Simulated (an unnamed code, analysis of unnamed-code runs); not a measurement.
# B-H pair in alpha-quartz: local vibrational mode against experiment

Subject: B-H pair in alpha-quartz. Wanted: its local vibrational mode, in one set-up (PBE, 72-site cell, PBE lattice, 420 eV, k: the single point 1/4 1/4 1/4, no relaxation). The model is a cell of 72 host atoms with B put on another atom's site and H put in between. The frequencies come from force constants among the defect atom and its neighbours, with the masses of the isotopes named.

Measured beforehand: O-H stretch, 1H: 3595 cm⁻¹ at 300 K, by diffuse reflectance FTIR with peak fitting (“Structural evolution of water and hydroxyl groups during thermal, mechanical and chemical treatment of high purity natural quartz”, 2020, pmc:9055915). The calculation is set beside it at the end.

Main program and level: unnamed code; plane-wave PAW DFT, PBE; single point on the structure as built of a defect supercell.

## 1. Starting point

The cell holds 73 atoms: 23 Si, 48 O, 1 B and 1 H. Its edges and angles: a = 10.037 Å, b = 10.037 Å, c = 11.018 Å, α = 90.0°, β = 90.0°, γ = 120.0°. It derives from SiO2 (space group P3_221). Nearest the centre at fractional (0.249, 0.230, 0.471): H73 at 0.44 Å, B12 at 0.88 Å, O4 at 1.45 Å, O9 at 1.78 Å, O15 at 1.82 Å, O16 at 1.84 Å, Si1 at 2.71 Å, Si19 at 3.16 Å.

The host's primitive cell comes from a first run (plane-wave PAW DFT, PBE; relaxation of the host's cell and atoms): vectors of 5.018, 5.018 and 5.509 Å. That is 13.35 Å³ an atom, 6.1 % over the diffraction cell's volume. The supercell is built on it.

## 2. Single point on the structure as built, charge 0

The atoms are left on the sites where they were put, and the energy is taken there.

Contents of relax/input.yaml:

```yaml
crystal:
  lattice:
    - [10.03667688, 0.0, 0.0]
    - [-5.01833844, 8.69201714, 0.0]
    - [0.0, 0.0, 11.01794817]
  atoms:
    - { symbol: Si, position: [0.238184545, 0.0, 0.333333333] }
    - { symbol: Si, position: [0.0, 0.238184545, 0.166666667] }
    - { symbol: Si, position: [0.261815455, 0.261815455, 0.0] }
    - { symbol: O, position: [0.198334714, 0.108110663, 0.380823114] }
    - { symbol: O, position: [0.371939997, 0.079143437, 0.230475275] }
    - { symbol: O, position: [0.420856563, 0.29279656, 0.063808609] }
    - { symbol: O, position: [0.128060003, 0.20720344, 0.102858058] }
    - { symbol: O, position: [0.079143437, 0.371939997, 0.269524725] }
    - { symbol: O, position: [0.29279656, 0.420856563, 0.436191391] }
    - { symbol: Si, position: [0.238184545, 0.0, 0.833333333] }
    - { symbol: Si, position: [0.0, 0.238184545, 0.666666667] }
    - { symbol: B, position: [0.277776019, 0.297721965, 0.52937026] }
    - { symbol: O, position: [0.20720344, 0.128060003, 0.897141942] }
    - { symbol: O, position: [0.371939997, 0.079143437, 0.730475275] }
    - { symbol: O, position: [0.420856563, 0.29279656, 0.563808609] }
    - { symbol: O, position: [0.128060003, 0.20720344, 0.602858058] }
    - { symbol: O, position: [0.079143437, 0.371939997, 0.769524725] }
    - { symbol: O, position: [0.29279656, 0.420856563, 0.936191391] }
    - { symbol: Si, position: [0.238184545, 0.5, 0.333333333] }
    - { symbol: Si, position: [0.0, 0.738184545, 0.166666667] }
    - { symbol: Si, position: [0.261815455, 0.761815455, 0.0] }
    - { symbol: O, position: [0.20720344, 0.628060003, 0.397141942] }
    - { symbol: O, position: [0.371939997, 0.579143437, 0.230475275] }
    - { symbol: O, position: [0.420856563, 0.79279656, 0.063808609] }
    - { symbol: O, position: [0.128060003, 0.70720344, 0.102858058] }
    - { symbol: O, position: [0.079143437, 0.871939997, 0.269524725] }
    - { symbol: O, position: [0.29279656, 0.920856563, 0.436191391] }
    - { symbol: Si, position: [0.238184545, 0.5, 0.833333333] }
    - { symbol: Si, position: [0.0, 0.738184545, 0.666666667] }
    - { symbol: Si, position: [0.261815455, 0.761815455, 0.5] }
    - { symbol: O, position: [0.20720344, 0.628060003, 0.897141942] }
    - { symbol: O, position: [0.371939997, 0.579143437, 0.730475275] }
    - { symbol: O, position: [0.420856563, 0.79279656, 0.563808609] }
    - { symbol: O, position: [0.128060003, 0.70720344, 0.602858058] }
    - { symbol: O, position: [0.079143437, 0.871939997, 0.769524725] }
    - { symbol: O, position: [0.29279656, 0.920856563, 0.936191391] }
    - { symbol: Si, position: [0.738184545, 0.0, 0.333333333] }
    - { symbol: Si, position: [0.5, 0.238184545, 0.166666667] }
    - { symbol: Si, position: [0.761815455, 0.261815455, 0.0] }
    - { symbol: O, position: [0.70720344, 0.128060003, 0.397141942] }
    - { symbol: O, position: [0.871939997, 0.079143437, 0.230475275] }
    - { symbol: O, position: [0.920856563, 0.29279656, 0.063808609] }
    - { symbol: O, position: [0.628060003, 0.20720344, 0.102858058] }
    - { symbol: O, position: [0.579143437, 0.371939997, 0.269524725] }
    - { symbol: O, position: [0.79279656, 0.420856563, 0.436191391] }
    - { symbol: Si, position: [0.738184545, 0.0, 0.833333333] }
    - { symbol: Si, position: [0.5, 0.238184545, 0.666666667] }
    - { symbol: Si, position: [0.761815455, 0.261815455, 0.5] }
    - { symbol: O, position: [0.70720344, 0.128060003, 0.897141942] }
    - { symbol: O, position: [0.871939997, 0.079143437, 0.730475275] }
    - { symbol: O, position: [0.920856563, 0.29279656, 0.563808609] }
    - { symbol: O, position: [0.628060003, 0.20720344, 0.602858058] }
    - { symbol: O, position: [0.579143437, 0.371939997, 0.769524725] }
    - { symbol: O, position: [0.79279656, 0.420856563, 0.936191391] }
    - { symbol: Si, position: [0.738184545, 0.5, 0.333333333] }
    - { symbol: Si, position: [0.5, 0.738184545, 0.166666667] }
    - { symbol: Si, position: [0.761815455, 0.761815455, 0.0] }
    - { symbol: O, position: [0.70720344, 0.628060003, 0.397141942] }
    - { symbol: O, position: [0.871939997, 0.579143437, 0.230475275] }
    - { symbol: O, position: [0.920856563, 0.79279656, 0.063808609] }
    - { symbol: O, position: [0.628060003, 0.70720344, 0.102858058] }
    - { symbol: O, position: [0.579143437, 0.871939997, 0.269524725] }
    - { symbol: O, position: [0.79279656, 0.920856563, 0.436191391] }
    - { symbol: Si, position: [0.738184545, 0.5, 0.833333333] }
    - { symbol: Si, position: [0.5, 0.738184545, 0.666666667] }
    - { symbol: Si, position: [0.761815455, 0.761815455, 0.5] }
    - { symbol: O, position: [0.70720344, 0.628060003, 0.897141942] }
    - { symbol: O, position: [0.871939997, 0.579143437, 0.730475275] }
    - { symbol: O, position: [0.920856563, 0.79279656, 0.563808609] }
    - { symbol: O, position: [0.628060003, 0.70720344, 0.602858058] }
    - { symbol: O, position: [0.579143437, 0.871939997, 0.769524725] }
    - { symbol: O, position: [0.79279656, 0.920856563, 0.936191391] }
    - { symbol: H, position: [0.233551, 0.194057, 0.441983] }
basis:
  ecutwfc: 420
  xc_grid: 2
hamiltonian:
  xc: pbe
kpoints:
  mp_grid: { grid: [1, 1, 1], shift: [0.25, 0.25, 0.25] }
scf:
  occupations: { method: fermi_dirac, width: 0.01 }
  max_iter: 80
output:
  forces: true
checkpoint:
  write: "../relax.run"
  compress: false
  write_wavefunctions: true
  write_every: 100000
```

Launch:

```
dft run input.yaml --threads 2 --pin off --max-ram 3768MiB --backend cpu --events-out ev --progress --plain --runs-dir out
```

Numbers of over 12 decimals in the logs are rounded to 6 here.

Log:

```text
[... repeated set-up lines and file paths are left out, and long positions are rounded to six places ...]
Engine: dft, x86_64-unknown-linux-gnu
Pseudopotentials: kind: paw
Pseudopotential: Si, paw, valence charge 4, recommended cutoff 420 eV (normal), Si.paw
Pseudopotential: O, paw, valence charge 6, recommended cutoff 420 eV (normal), O.paw
Pseudopotential: B, paw, valence charge 3, recommended cutoff 420 eV (normal), B.paw
Pseudopotential: H, paw, valence charge 1, recommended cutoff 420 eV (normal), H.paw
Functional definition: PBE
  parameter kappa = 0.804
  parameter beta = 0.066725
  exchange = pbe_x(kappa = kappa, mu = beta*pi^2/3)
  correlation = pbe_c(beta = beta)
Crystal: 73 atoms, lattice volume = 961.194 Å³
Basis set: ecut = 420 eV, 18781 PW (Γ), exchange–correlation on 144×144×150 points (8 copies of the dense FFT grid, shifted against one another)
Bands: 265, of which v1, the nominal top of the filled ones, is band 192 counted from 1 (191 counted from 0)
Symmetry: 1 space group operations
Space group: P1 (ITA 1), of the structure as read, at distance tolerance 9.9e-5 Å
k-points: 1
Non-local potential: Si, projectors of the file, l = 0: 2, l = 1: 2, l = 2: 2
Non-local potential: O, projectors of the file, l = 0: 2, l = 1: 2, l = 2: 1
Non-local potential: B, projectors of the file, l = 0: 2, l = 1: 2, l = 2: 1
Non-local potential: H, projectors of the file, l = 0: 2, l = 1: 1
PAW form: soft (Blöchl's): semilocal exchange-correlation on the pseudo side does not see the compensation charge
PAW one-centre angular grid: Si, 110 points (default); XC on 64 Gauss nodes
PAW one-centre angular grid: O, 110 points (default); XC on 64 Gauss nodes
PAW one-centre angular grid: B, 110 points (default); XC on 64 Gauss nodes
PAW one-centre angular grid: H, 110 points (default); XC on 64 Gauss nodes
Initial density: superposition of atomic densities (neutral atoms: chi_scale 0, normalization atom), corrected by the library's trained network
Initial wavefunctions: pseudopotential atomic-orbital guess
Functional: x = pbe(κ = 0.804, μ = 0.219515), c = pbe(β = 0.066725)
SCF iter   1: F=—  HF=-42108.303938 eV  |F-HF|=—  |Δ(HF+E_count)|=         —  Δρ=3.68e-3  dr2=1.86e-1  ethr=1.77e-3  ⟨swp⟩=6.0  Hψ=1084  notcnv=0  defer=64
preconditioner: auto → Resta (q_TF=auto, 2.341 Å⁻¹)  ε∞=3.0  [insulator: Δε(μ)=4.179 eV  Ē_g=16.605 eV  σ=0.010 eV  W_gap=1.00  n_scr=212 (ndim 8)  ℏωp=23.5 eV  f_vac=0.150  D(μ)=0.00/eV (n_scr^D=0)  ε∞_Penn≈3.0]
SCF iter   2: F=—  HF=-42108.290008 eV  |F-HF|=—  |Δ(HF+E_count)|=   1.39e-2  Δρ=1.85e-3  dr2=4.22e-2  ethr=4.84e-5  ⟨swp⟩=3.0  Hψ=505  notcnv=0  defer=68
SCF iter   3: F=—  HF=-42108.280821 eV  |F-HF|=—  |Δ(HF+E_count)|=   9.19e-3  Δρ=7.94e-4  dr2=1.07e-2  ethr=1.10e-5  ⟨swp⟩=3.0  Hψ=399  notcnv=0  defer=68
SCF iter   4: F=—  HF=-42108.277641 eV  |F-HF|=—  |Δ(HF+E_count)|=   3.18e-3  Δρ=2.94e-4  dr2=9.19e-4  ethr=2.79e-6  ⟨swp⟩=3.0  Hψ=395  notcnv=0  defer=68
SCF iter   5: F=—  HF=-42108.277545 eV  |F-HF|=—  |Δ(HF+E_count)|=   9.63e-5  Δρ=1.84e-4  dr2=2.72e-4  ethr=2.39e-7  ⟨swp⟩=2.0  Hψ=390  notcnv=0  defer=68
SCF iter   6: F=—  HF=-42108.277501 eV  |F-HF|=—  |Δ(HF+E_count)|=   4.43e-5  Δρ=5.34e-5  dr2=2.53e-5  ethr=7.09e-8  ⟨swp⟩=2.0  Hψ=390  notcnv=0  defer=68
SCF iter   7: F=—  HF=-42108.276456 eV  |F-HF|=—  |Δ(HF+E_count)|=   1.04e-3  Δρ=1.88e-5  dr2=3.24e-6  ethr=6.60e-9  ⟨swp⟩=2.0  Hψ=457  notcnv=0  defer=68
SCF iter   8: F=—  HF=-42108.276457 eV  |F-HF|=—  |Δ(HF+E_count)|=   1.45e-6  Δρ=9.36e-6  dr2=7.01e-7  ethr=8.43e-10  ⟨swp⟩=2.0  Hψ=389  notcnv=0  defer=68
SCF iter   9: F=-42108.276457 eV  HF=-42108.276457 eV  |F-HF|=3.88e-8  |Δ(HF+E_count)|=   1.78e-7  Δρ=2.52e-6  dr2=5.00e-8  ethr=2.60e-11  ⟨swp⟩=14.0  Hψ=1768  notcnv=0
SCF 1 converged in 9 iterations: F = -42108.276457 eV  dr2 = 5.00e-8
  greatest PAW one-centre occupation: 0.877 electrons in one spin orbital (limit 2), on the O atom at site 3 (counted from 0), in its partial waves of l = 0
SCF converged after 9 iterations
Free energy (F): -42108.276457 eV
Harris-Foulkes:  -42108.276457 eV  (|F-HF|=3.88e-8)
Internal energy: -42108.276457 eV  (E = F + TS)
E sigma→0 (E₀):  -42108.276457 eV
Fermi energy:    3.800560 eV
--- Per-component energies (eV) ---
  E_band       = -1865.037556
  E_kinetic    = 9641.082120
  E_local      = -24470.297471  (includes V_loc(G=0)·N_el)
  E_nonlocal   = 2866.587858
  E_hartree    = 8803.968183
  E_xc         = -4875.640311
  E_vxc        = -5676.676892  (∫ρ·V_xc dr)
  E_paw        = -19511.441134  (= ΣΔE_a)
  E_vpaw       = -1833.785124  (= ΣTr[D̂ρ^β])
  E_aug_tail   = 0.123351  (compensation charges beyond the density's cutoff)
  E_ewald      = -14562.659053
  E_smearing   = -0.000000  (= −TS)
  E_closure    = -0.000000  (closes the sum)
  Σ components = -42108.276457   (vs F -42108.276457, Δ=0.00e0)
--- Forces (eV/Å), atoms counted from 1 ---
  atom   1  Si     6.52631529    -6.61587879    -3.87471162
  atom   2  Si     0.03945826    -0.05919552     0.00401695
  [... 1 atom left out ...]
  atom   4  O     -7.37433826     7.55932048     4.47813533
  [... 4 atoms left out ...]
  atom   9  O      1.93840564    -3.22244792     3.37246740
  [... 1 atom left out ...]
  atom  11  Si    -0.47735303     0.20319370     0.00577279
  atom  12  B     -0.76810636     4.04478908     3.82135989
  [... 2 atoms left out ...]
  atom  15  O     -4.51934812     0.54246254    -1.69125194
  atom  16  O      3.67461587     2.04088461    -2.24712820
  [... 2 atoms left out ...]
  atom  19  Si    -0.30254461    -0.11837982    -0.15292357
  [... 27 atoms left out ...]
  atom  47  Si     0.20018104    -0.40982054     0.53395525
  [... 25 atoms left out ...]
  atom  73  H      0.33468646    -3.33189645    -3.62415714
  max |Σ_I F_I| component: 2.99e-5 eV/Å
--- Band table (eV) ---
  k-point 0: bands = ["-17.5623", "-17.1311", "-17.0250", "-16.9700", [... 257 left out ...] "13.6697", "13.7647", "13.8116", "13.8677"]
```

The job ended after 18 s (2 threads of Intel Xeon Platinum 8488C (Sapphire Rapids), shared host; peak memory 1.6 GiB).

The run converged, but on settings that a careful run would not use, so its numbers are not the defect's.

## 3. Local vibrational modes

A local mode lives on the defect and the atoms next to it, so only the sites listed in the input are displaced, which costs far fewer SCF runs than the whole cell would.

This step: plane-wave PAW DFT, PBE; finite-displacement force constants among the atoms nearest to a defect, the others at rest.

Contents of modes/input.yaml:

```yaml
crystal:
  lattice:
    - [10.03667688, 0.0, 0.0]
    - [-5.01833844, 8.69201714, 0.0]
    - [0.0, 0.0, 11.01794817]
  atoms:
    - { symbol: Si, position: [0.238184545, 0.0, 0.333333333] }
    - { symbol: Si, position: [0.0, 0.238184545, 0.166666667] }
[... 1 atom line left out ...]
    - { symbol: O, position: [0.198334714, 0.108110663, 0.380823114] }
[... 3 atom lines left out ...]
    - { symbol: O, position: [0.079143437, 0.371939997, 0.269524725] }
    - { symbol: O, position: [0.29279656, 0.420856563, 0.436191391] }
[... 1 atom line left out ...]
    - { symbol: Si, position: [0.0, 0.238184545, 0.666666667] }
    - { symbol: B, position: [0.277776019, 0.297721965, 0.52937026] }
[... 2 atom lines left out ...]
    - { symbol: O, position: [0.420856563, 0.29279656, 0.563808609] }
    - { symbol: O, position: [0.128060003, 0.20720344, 0.602858058] }
[... 2 atom lines left out ...]
    - { symbol: Si, position: [0.238184545, 0.5, 0.333333333] }
[... 7 atom lines left out ...]
    - { symbol: O, position: [0.29279656, 0.920856563, 0.436191391] }
[... 19 atom lines left out ...]
    - { symbol: Si, position: [0.5, 0.238184545, 0.666666667] }
[... 25 atom lines left out ...]
    - { symbol: H, position: [0.233551, 0.194057, 0.441983] }
basis:
  ecutwfc: 420
  xc_grid: 2
hamiltonian:
  xc: pbe
kpoints:
  mp_grid: { grid: [1, 1, 1], shift: [0.25, 0.25, 0.25] }
scf:
  occupations: { method: fermi_dirac, width: 0.01 }
  max_iter: 80
output: {}
checkpoint:
  read: "../relax.run"
phonons:
  supercell: [1, 1, 1]
  displaced_sites: [3, 8, 11, 15, 72]
```

Log:

```text
[...]
Crystal: 73 atoms, lattice volume = 961.194 Å³
Basis set: ecut = 420 eV, 18781 PW (Γ), exchange–correlation on 144×144×150 points (8 copies of the dense FFT grid, shifted against one another)
Bands: 265, of which v1, the nominal top of the filled ones, is band 192 counted from 1 (191 counted from 0)
[... 1 set-up line as in the run before ...]
k-points: 1
[...]
Stability of the state it starts from, as read at its close in the unpolarized treatment: not read negative (Ritz values of 1 − χ₀K, real part plus size of imaginary part, from 1.0 to 1.2, by its mixing steps under no symmetry)
[...]
iter 1 solved again at ethr=1.31e-11 eV; its pass at ethr=3.10e-3 eV (dr2=5.03e-8 eV) is discarded
[...]
SCF iter   5: F=-42108.276457 eV  HF=-42108.276457 eV  |F-HF|=1.46e-11  |Δ(HF+E_count)|=  1.46e-11  Δρ=8.11e-8  dr2=5.37e-11  ethr=1.00e-12  ⟨swp⟩=4.0  Hψ=873  notcnv=0
[...]
force constants formed among 5 of 73 sites (O 3, O 8, B 11, O 15, H 72); the other 68 at rest. The modes move the named sites alone.
  the frequencies, the zero-point energy and the sums are of the block with the acoustic sum rule laid on its rows. Row sums over every site: 2.0e-4 eV/Å² at the most
  transpose residual: 2.7e-4 eV/Å²
  largest component of a force at the reference: 7.6e0 eV/Å on a named site, 6.6e0 eV/Å on a site at rest
  frequencies among the named sites at Γ of the cell (cm⁻¹): -1046.03 -958.33 -246.43 74.06 243.58 310.35 323.31 373.46 660.65 725.78 756.75 829.81 838.14 1278.36 3414.63
  unstable modes among the named sites: 3
  frequencies as built, with no sum rule (cm⁻¹): -1046.04 -958.34 -246.43 74.05 243.58 310.34 323.31 373.46 660.65 725.78 756.75 829.81 838.14 1278.36 3414.62
  zero-point energy: 0.609313 eV/cell   skipped modes (ω ≤ 0): 3, of them read as no rigid motion or as one in doubt: 3 (3.000e0 modes/cell left out, lowest -1046.03 cm⁻¹)
  not written: the harmonic force-constant file, the file of eigenvectors (these modes' are written with the force constants), the density of states and the dispersion, which are of every site
[key lines of the parts left out:]
SCF converged after 5 iterations
Free energy (F): -42108.276457 eV
Fermi energy:    3.800544 eV
```

Wall time 5.5 min (2 threads); peak memory 1.7 GiB.

The run converged, but on settings that a careful run would not use, so its numbers are not the defect's.

## 4. Outcome

This set-up is not sound: atoms left where they were placed, with no relaxation. For the record: O-H stretch, 1H: computed 3415 cm⁻¹, measured 3595 cm⁻¹; 180 cm⁻¹ (5 %) below the measurement.

[Logs are printed without paths, hosts, clocks, repeated set-up lines and the standing remarks that a program may print on its own settings, such as how far it seeks lower states.]

[Hosts, paths, dates, database ids (printed as entryN), source tags and the programs' standing remarks are cut or masked in the printed files.]

[For some hosts the program warned that the k-mesh of the response run may be too coarse for force constants and the static dielectric constant; such warnings are not shown here.]
